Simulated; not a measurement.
# The self-interstitial N_i (4-fold void) in Si3N4 (P6_3/m) at charge −2, part 2 of 2

One charge state (−2) of a self-interstitial in Si3N4 (P6_3/m), run in a cell of 126 host atoms with 1 N put in.

Plane-wave PAW DFT, PBEsol and r2SCAN; relaxation and single points of a defect supercell at fixed charge in a uniform background.

So far. Step 2 (Relaxing the atoms, PBEsol): Among the atoms that came to bonding distance: Si7–N127 1.80 Å (from 2.91).

## Step 3: Single point

Level of this step: plane-wave PAW DFT, PBEsol; single point of a charged defect supercell on the structure relaxed with PBEsol; PAW set soft_1.

The relaxed structure is kept and the sampling changed to a 2×2×2 shifted mesh. This run also reports how far each state near the gap is spread, and the spin density at the nuclei.

The sampling is now a 2×2×2 shifted mesh.

qm2_M1.point/input.yaml

```yaml
crystal:
  checkpoint: "../qm2_M1.relax.run"
  host: checkpoint
total_charge: -2
basis:
  ecutwfc: 420
  xc_grid: 2
hamiltonian:
  xc: pbesol
  pseudopotentials: { kind: paw, paw: { folder: soft_1 }, xc_functional: pbe }
kpoints:
  mp_grid: { grid: [2, 2, 2], shift: [0.5, 0.5, 0.5] }
magnetization:
  spin_polarized: true
  initial_magnetization: 1
  spin_locking: { lock_magnetization: hard }
scf:
  occupations: { method: fermi_dirac, width: 0.01 }
  max_iter: 100
output:
  forces: true
  eigenvalues: true
  charged_corrections:
    epsilon: [4.29, 4.29, 4.37]
    static_epsilon: [8.29, 8.29, 8.25]
    defect_position: [0.353657, 0.639349, 0.218405]
  eigenstates: { localisation: true }
  populations: true
  efg: {}
checkpoint:
  read: "../qm2_M1.relax.run"
  write: "../qm2_M1.point.run"
  compress: false
  write_wavefunctions: false
  write_every: 100000
```

Run with:

```sh
$ dft run input.yaml --threads 4 --pin off --max-ram 15073MiB --backend cpu --events-out ev --progress --plain --runs-dir out
```

Numbers of over 12 decimals in the logs are rounded to 6 here.

Log:

```text
[...]
crystal.checkpoint: the structure is that of <dir>, a `relax` run, at its step 13: its result, under pbesol at a charge of -2 e; 127 atoms read, 0 with a starting moment; crystal.structure_sha256 for this input is
[...]
Crystal: 127 atoms, lattice volume = 1318.628 Å³
Basis set: ecut = 420 eV, 25805 PW (Γ), exchange–correlation on 180×180×120 points (8 copies of the dense FFT grid, shifted against one another)
Bands: 419, of which v1, the nominal top of the filled ones, is band 292 counted from 1 (291 counted from 0)
Symmetry: 1 space group operations
[...]
k-points: 4 of 8 (time reversal used)
[...]
Stability of the state it starts from, as read at its close in the collinear treatment: not read negative (Ritz values of 1 − χ₀K, real part plus size of imaginary part, from 1.1 to 1.4, by its mixing steps under no symmetry); [...]
Starting moments: Σ|m| = 1 μB on 127 of 127 sites; this step starts from the density that it was given
[...]
iter 1 solved again at ethr=3.50e-8 eV; its pass at ethr=3.10e-3 eV (dr2=2.04e-4 eV) is discarded
[...]
SCF iter   5: F=-61318.117816 eV  HF=-61318.117816 eV  |F-HF|=4.63e-9  |Δ(HF+E_count)|=   1.55e-8  Δρ=4.43e-7 (↑3.71e-7 ↓4.43e-7)  dr2=1.18e-8  dr2_m=1.79e-10  M=1.000 μB ∫|m|=1.100 μB  ethr=7.62e-12  ⟨swp⟩=4.0  Hψ=7488  notcnv=0
SCF 1 converged in 5 iterations: F = -61318.117816 eV  dr2 = 1.18e-8
[...]
SCF converged after 5 iterations
Magnetization: 1.0000 μB (292.0000 up, 291.0000 down)
Absolute magnetization: 1.1013 μB (∫|ρ↑−ρ↓|, with the PAW one-centre terms)
[...]
Per-site moments (μB) at R_I (Å): [(-8.902471715600416e-6, 0.711461), (-0.00161535, 0.733452), (3.6947852972292957e-6, 0.715462), [... 124 left out ...]
Free energy (F): -61318.117816 eV
[...]
Internal energy: -61318.117816 eV  (E = F + TS)
E sigma→0 (E₀):  -61318.117816 eV
Fermi energy:    10.192537 (↑ 11.099070, ↓ 10.003668) eV
[...]
--- Forces (eV/Å), atoms counted from 1 ---
  atom   1  Si    -0.00487969    -0.00036372    -0.00291966
  atom   2  Si    -0.00670848    -0.01082835    -0.00578263
  [... 2 atoms left out ...]
  atom   5  Si     0.00429760     0.00660141     0.00076916
  [... 1 atom left out ...]
  atom   7  Si     0.00117138    -0.00875692     0.00227311
  [... 3 atoms left out ...]
  atom  11  Si    -0.00499663    -0.00109543     0.00267512
  [... 13 atoms left out ...]
  atom  25  N     -0.00345375    -0.01296886     0.00864303
  [... 3 atoms left out ...]
  atom  29  N      0.00745572     0.00525105    -0.00194383
  [... 5 atoms left out ...]
  atom  35  N      0.00052105    -0.00049848    -0.00420073
  [... 11 atoms left out ...]
  atom  47  Si     0.00690618    -0.00790389     0.00189822
  [... 23 atoms left out ...]
  atom  71  N      0.00210278     0.00231743    -0.00121049
  [... 55 atoms left out ...]
  atom 127  N     -0.00715803     0.01288295     0.00672728
  max |Σ_I F_I| component: 2.59e-5 eV/Å
--- PAW observables at the nuclei: V_zz in 10²¹ V/m², potentials from the cell's mean, atoms counted from 1 ---
  [... 2 lines on atoms farther from the defect left out ...]
  atom   2  Si V_zz =    -3.552791   η = 0.5478   by run symmetry: allowed
            electrostatic potential = -1360.257985 V   contact ρ = 12819.901440 e/Å³   contact ρ_s (e/Å³): all electrons -0.261087, valence -0.260844
  [... 4 lines on atoms farther from the defect left out ...]
  atom   5  Si V_zz =    -0.947200   η = 0.8941   by run symmetry: allowed
[...]
atom   7  Si V_zz =    -2.559478   η = 0.5466   by run symmetry: allowed
[...]
atom  11  Si V_zz =    +0.468884   η = 0.6180   by run symmetry: allowed
[...]
atom  25  N  V_zz =    -1.311587   η = 0.4889   by run symmetry: allowed
[...]
atom  29  N  V_zz =    -4.485574   η = 0.2674   by run symmetry: allowed
[...]
atom  35  N  V_zz =    -5.201752   η = 0.0716   by run symmetry: allowed
[...]
atom  47  Si V_zz =    -0.883054   η = 0.5403   by run symmetry: allowed
[...]
atom  71  N  V_zz =    -4.784030   η = 0.1252   by run symmetry: allowed
[...]
atom 127  N  V_zz =    +7.136861   η = 0.2763   by run symmetry: allowed
[...]
F Makov-Payne    = n/a  (the rows are of the electrons' constant alone; dft place-levels tells what screens the charge)
[...]
--- Band table (eV; the first three rows and the last of 8) ---
[...]
[... further k-points left out ...]
--- Löwdin populations: 127 sites ---
  site symbol       q [e]    m [muB]
     0     Si      2.6590    -0.0001
     1     Si      2.7319    -0.0192
  [... 2 atoms left out ...]
     4     Si      2.6623     0.0003
  [... 1 atom left out ...]
     6     Si      2.7316    -0.0170
  [... 3 atoms left out ...]
    10     Si      2.6512    -0.0003
  [... 13 atoms left out ...]
    24      N      5.8106     0.2238
  [... 3 atoms left out ...]
    28      N      5.8914     0.0247
  [... 5 atoms left out ...]
    34      N      5.8948     0.0050
  [... 11 atoms left out ...]
    46     Si      2.6535    -0.0000
  [... 23 atoms left out ...]
    70      N      5.8992    -0.0003
  [... 55 atoms left out ...]
   126      N      5.7663     0.7305
  spilling = 0.014257 (of n_electrons = 583.000000)
```

Elapsed: 7.7 min, on 4 threads of Arm Neoverse V2, shared host; peak memory 9.9 GiB.

Under PBEsol at a 2×2×2 shifted mesh the largest force component on this structure is 0.01 eV/Å.

States next to the filling edge at the first k-point, on the run's own zero (eigenstates.tsv). The participation number counts the atoms that a state is spread over, of 127; bands count from 0.

```tsv
spin	band	energy (eV)	occupation	participation	largest share on	share
down	285	7.817	1.00	40.9	N19	0.07
down	286	7.907	1.00	51.5	N104	0.06
down	287	8.009	1.00	12.5	N20	0.22
down	288	8.149	1.00	12.6	N22	0.21
down	289	8.361	1.00	7.0	N127	0.34
down	290	9.157	1.00	3.6	N127	0.50
down	291	10.850	0.00	2.7	N127	0.57
down	292	12.669	0.00	102.6	Si87	0.02
down	293	12.701	0.00	105.5	Si11	0.03
down	294	12.768	0.00	110.8	Si92	0.02
down	295	12.945	0.00	68.0	Si51	0.04
up	286	7.889	1.00	54.0	N104	0.05
up	287	7.994	1.00	13.7	N20	0.20
up	288	8.100	1.00	17.0	N127	0.16
up	289	8.207	1.00	13.5	N22	0.18
up	290	8.863	1.00	3.9	N127	0.47
up	291	9.532	1.00	3.0	N127	0.52
up	292	12.667	0.00	102.9	Si87	0.02
up	293	12.698	0.00	105.8	Si11	0.03
up	294	12.765	0.00	110.6	Si92	0.02
up	295	12.943	0.00	70.3	Si51	0.03
up	296	12.989	0.00	110.6	Si8	0.02
```

Under PBEsol at the first k-point of a 2×2×2 shifted mesh, the highest filled state is spin up, spread over 3 of 127 atoms, and the lowest empty one, 1.32 eV above it, is spin down, spread over 3 of 127 atoms.

Valence electrons by atom (Löwdin), nearest atoms first, with the excess over far atoms of the same element, which can also hold differences between inequivalent host sites (the log counts sites from 0):

```tsv
atom	distance from the centre (Å)	electrons	excess
N127	0.81	5.766	-0.143
Si2	1.96	2.732	0.076
N35	2.25	5.895	-0.015
N29	2.51	5.891	-0.018
N71	2.55	5.899	-0.010
Si7	2.60	2.732	0.076
Si5	2.63	2.662	0.006
N25	2.78	5.811	-0.099
```

The largest moments in the atoms' spheres: N127 0.47, N25 0.16, N29 0.02, N79 0.01, N35 0.00, N37 0.00 μB.

Contact couplings A = (2/3) μ0 ge μB gN μN ρs / (2S h), for each element's most abundant magnetic isotope:

```tsv
atom	isotope	distance from the centre (Å)	contact spin density (e/Å³)	A (MHz)
Si2	29Si	1.96	-0.261	34.4
Si7	29Si	2.60	-0.220	28.9
N127	14N	0.81	0.237	11.4
N25	14N	2.78	0.130	6.2
N79	14N	5.32	0.0731	3.5
Si91	29Si	4.82	-0.0140	1.8
Si52	29Si	5.89	0.0131	-1.7
Si55	29Si	4.45	-0.0125	1.7
N73	14N	3.25	-0.0335	-1.6
Si97	29Si	4.12	0.0120	-1.6
```

## Step 4: Single point on the relaxed structure, r2SCAN

r2SCAN on the same structure is run to see how far the result rests on the functional, though not on the errors that semilocal functionals share; the sampling changes too, to one point at (¼, ¼, ¼), so differences hold both changes. This run also reports how far each state near the gap is spread, and the spin density at the nuclei.

The sampling is now one point at (¼, ¼, ¼).

qm2_M1.r2scan/input.yaml

```yaml
crystal:
  checkpoint: "../qm2_M1.relax.run"
  host: checkpoint
total_charge: -2
basis:
  ecutwfc: 500
  xc_grid: 2
hamiltonian:
  xc: r2scan
  pseudopotentials: { kind: paw, paw: { folder: soft_1 } }
kpoints:
  mp_grid: { grid: [1, 1, 1], shift: [0.25, 0.25, 0.25] }
magnetization:
  spin_polarized: true
  initial_magnetization: 1
  spin_locking: { lock_magnetization: hard }
scf:
  occupations: { method: fermi_dirac, width: 0.01 }
  max_iter: 100
output:
  forces: true
  eigenvalues: true
  charged_corrections:
    epsilon: [4.29, 4.29, 4.37]
    static_epsilon: [8.29, 8.29, 8.25]
    defect_position: [0.353657, 0.639349, 0.218405]
  eigenstates: { localisation: true }
  populations: true
  efg: {}
checkpoint:
  write: "../qm2_M1.r2scan.run"
  compress: false
  write_wavefunctions: false
  write_every: 100000
```

Log:

```text
[...]
Warning: This run holds its total moment fixed (magnetization.spin_locking.lock_magnetization: hard) and mixes its density by anderson or broyden (scf.mixing.algorithm, typed or taken by auto). [...]
[...]
Crystal: 127 atoms, lattice volume = 1318.628 Å³
Basis set: ecut = 500 eV, 33415 PW (Γ), exchange–correlation on 200×200×128 points (8 copies of the dense FFT grid, shifted against one another)
Bands: 419, of which v1, the nominal top of the filled ones, is band 292 counted from 1 (291 counted from 0)
Symmetry: 1 space group operations
[...]
k-points: 1
[...]
Starting moments: Σ|m| = 1 μB on 2 of 127 sites
[...]
atom  71  N  V_zz =    -4.985363   η = 0.1257   by run symmetry: allowed
[...]
atom 127  N  V_zz =    +7.780013   η = 0.3003   by run symmetry: allowed
[...]
--- Band table (eV) ---
[...]
--- Löwdin populations: 127 sites ---
  site symbol       q [e]    m [muB]
     0     Si      2.5715    -0.0001
     1     Si      2.6438    -0.0251
[...]
4     Si      2.5752    -0.0020
  [... 1 atom left out ...]
     6     Si      2.6456    -0.0240
[...]
10     Si      2.5636    -0.0006
[...]
24      N      5.8836     0.2104
[...]
28      N      5.9575     0.0227
  [... 5 atoms left out ...]
    34      N      5.9590     0.0045
  [... 11 atoms left out ...]
    46     Si      2.5667    -0.0001
  [... 23 atoms left out ...]
    70      N      5.9635    -0.0009
  [... 55 atoms left out ...]
   126      N      5.8018     0.7924
  spilling = 0.014412 (of n_electrons = 583.000000)
[key lines of the parts left out:]
SCF converged after 14 iterations
Magnetization: 1.0000 μB (292.0000 up, 291.0000 down)
Free energy (F): -62736.994467 eV
Fermi energy:    10.424229 (↑ 11.270486, ↓ 10.337742) eV
```

Run time: 4 min. Hardware: 4 threads; peak memory 6.8 GiB; 16 min of CPU time.

Under r2SCAN at one point at (¼, ¼, ¼) the largest force component on this structure is 0.28 eV/Å, so it isn't at rest in these settings.

Under r2SCAN at one point at (¼, ¼, ¼), the highest filled state is spin up, spread over 3 of 127 atoms, and the lowest empty one, 2.31 eV above it, is spin down, spread over 3 of 127 atoms.

The largest moments in the atoms' spheres: N127 0.52, N25 0.15, N29 0.02, N79 0.01, N35 0.00, N38 0.00 μB.

Isotropic hyperfine couplings from the contact spin densities (Fermi contact term with core polarisation, no dipolar part), the largest:

```tsv
atom	isotope	distance from the centre (Å)	contact spin density (e/Å³)	A (MHz)
Si2	29Si	1.96	-0.282	37.1
Si7	29Si	2.60	-0.261	34.4
N127	14N	0.81	0.634	30.3
N25	14N	2.78	0.240	11.5
N79	14N	5.32	0.0776	3.7
```

From the caveats of place-levels on the PBEsol run of this state at a 2×2×2 shifted mesh, each cut to its opening words:

- charge −2 (1 μB): it parts from the run at its places by a charge that spreads by about 2.6 Å along one vector (2 Å or more is wide), by its potential at epsilon [4.29, 4.29, [...]
- charge −2 (1 μB): the far atoms show a dipole or second moment of the defect's charge, for which the correction takes or leaves out 0.091 eV: further moments aren't read, and [...]
- charge −2 (1 μB): flagged: stability check not made

## Step 5: Outcome

* charge: −2
* total moment: 1.00 μB, locked in the input
* energy gained in the first finished relaxation of this state as set up: 9.67 eV, from the start as set up
* largest displacement from the places given at the start (PBEsol): 0.80 Å
* neighbours of N127 (PBEsol): Si 1.78, Si 1.80, N 2.17, N 2.51, N 2.58, N 2.77, Si 2.82 Å
* highest filled state at the first k-point (PBEsol, 2×2×2 shifted mesh): spin up, spread over 3 of 127 atoms
* lowest empty state at the first k-point (PBEsol, 2×2×2 shifted mesh): 1.32 eV above it, spin down, spread over 3 of 127 atoms
* largest moment in an atom's sphere (PBEsol, 2×2×2 shifted mesh): 0.47 μB on N127
* largest contact hyperfine coupling (PBEsol, 2×2×2 shifted mesh): 34 MHz (29Si, Si2)
* highest filled state at the first k-point (r2SCAN, one point at (¼, ¼, ¼)): spin up, spread over 3 of 127 atoms
* lowest empty state at the first k-point (r2SCAN, one point at (¼, ¼, ¼)): 2.31 eV above it, spin down, spread over 3 of 127 atoms
* largest moment in an atom's sphere (r2SCAN, one point at (¼, ¼, ¼)): 0.52 μB on N127

In words: At charge −2 the cell relaxes by 9.67 eV from its start (a figure that depends in part on that start) in its first finished relaxation; after the last one (PBEsol) atoms stand up to 0.80 Å from the places given at the start; at the first k-point (PBEsol, 2×2×2 shifted mesh) the highest filled state is spread over 3 of 127 atoms and the lowest empty one lies 1.32 eV above it. place-levels (PBEsol) holds charge −2 at 1 μB, and puts (−1/−2) at 2.70 eV (no change of the lowest state) and (−2/−3) at 1.87 eV (no change of the lowest state) above the valence top, with a gap of 4.19 eV. The energy fell by 9.667 eV from the randomly displaced start; against the sites as typed, N127 ends farthest off, by 0.80 Å, once the mean shift is taken out. N127 ends 0.81 Å from where it was put, so the defect's name tells the start alone. Against a neutral run at the same places, place-levels reads the difference in charge as wide (2.55 Å where it is widest against the cell, wide from 1.98 Å); the carrier so read can be that of either run. Limits (PBEsol results): the images are only 8.7 Å apart; PBEsol makes the gap too small and tends to spread out bound carriers.

[Logs are printed without paths, hosts, clocks, repeated set-up lines and the standing remarks that a program may print on its own settings, such as how far it seeks lower states.]

[Hosts, paths, dates, database ids (printed as entryN), source tags and the programs' standing remarks are cut or masked in the printed files.]

[A defect's name tells the site on which it was built; relaxed atoms can leave that site.]

[For some hosts the program warned that the k-mesh of the response run may be too coarse for force constants and the static dielectric constant; such warnings are not shown here.]
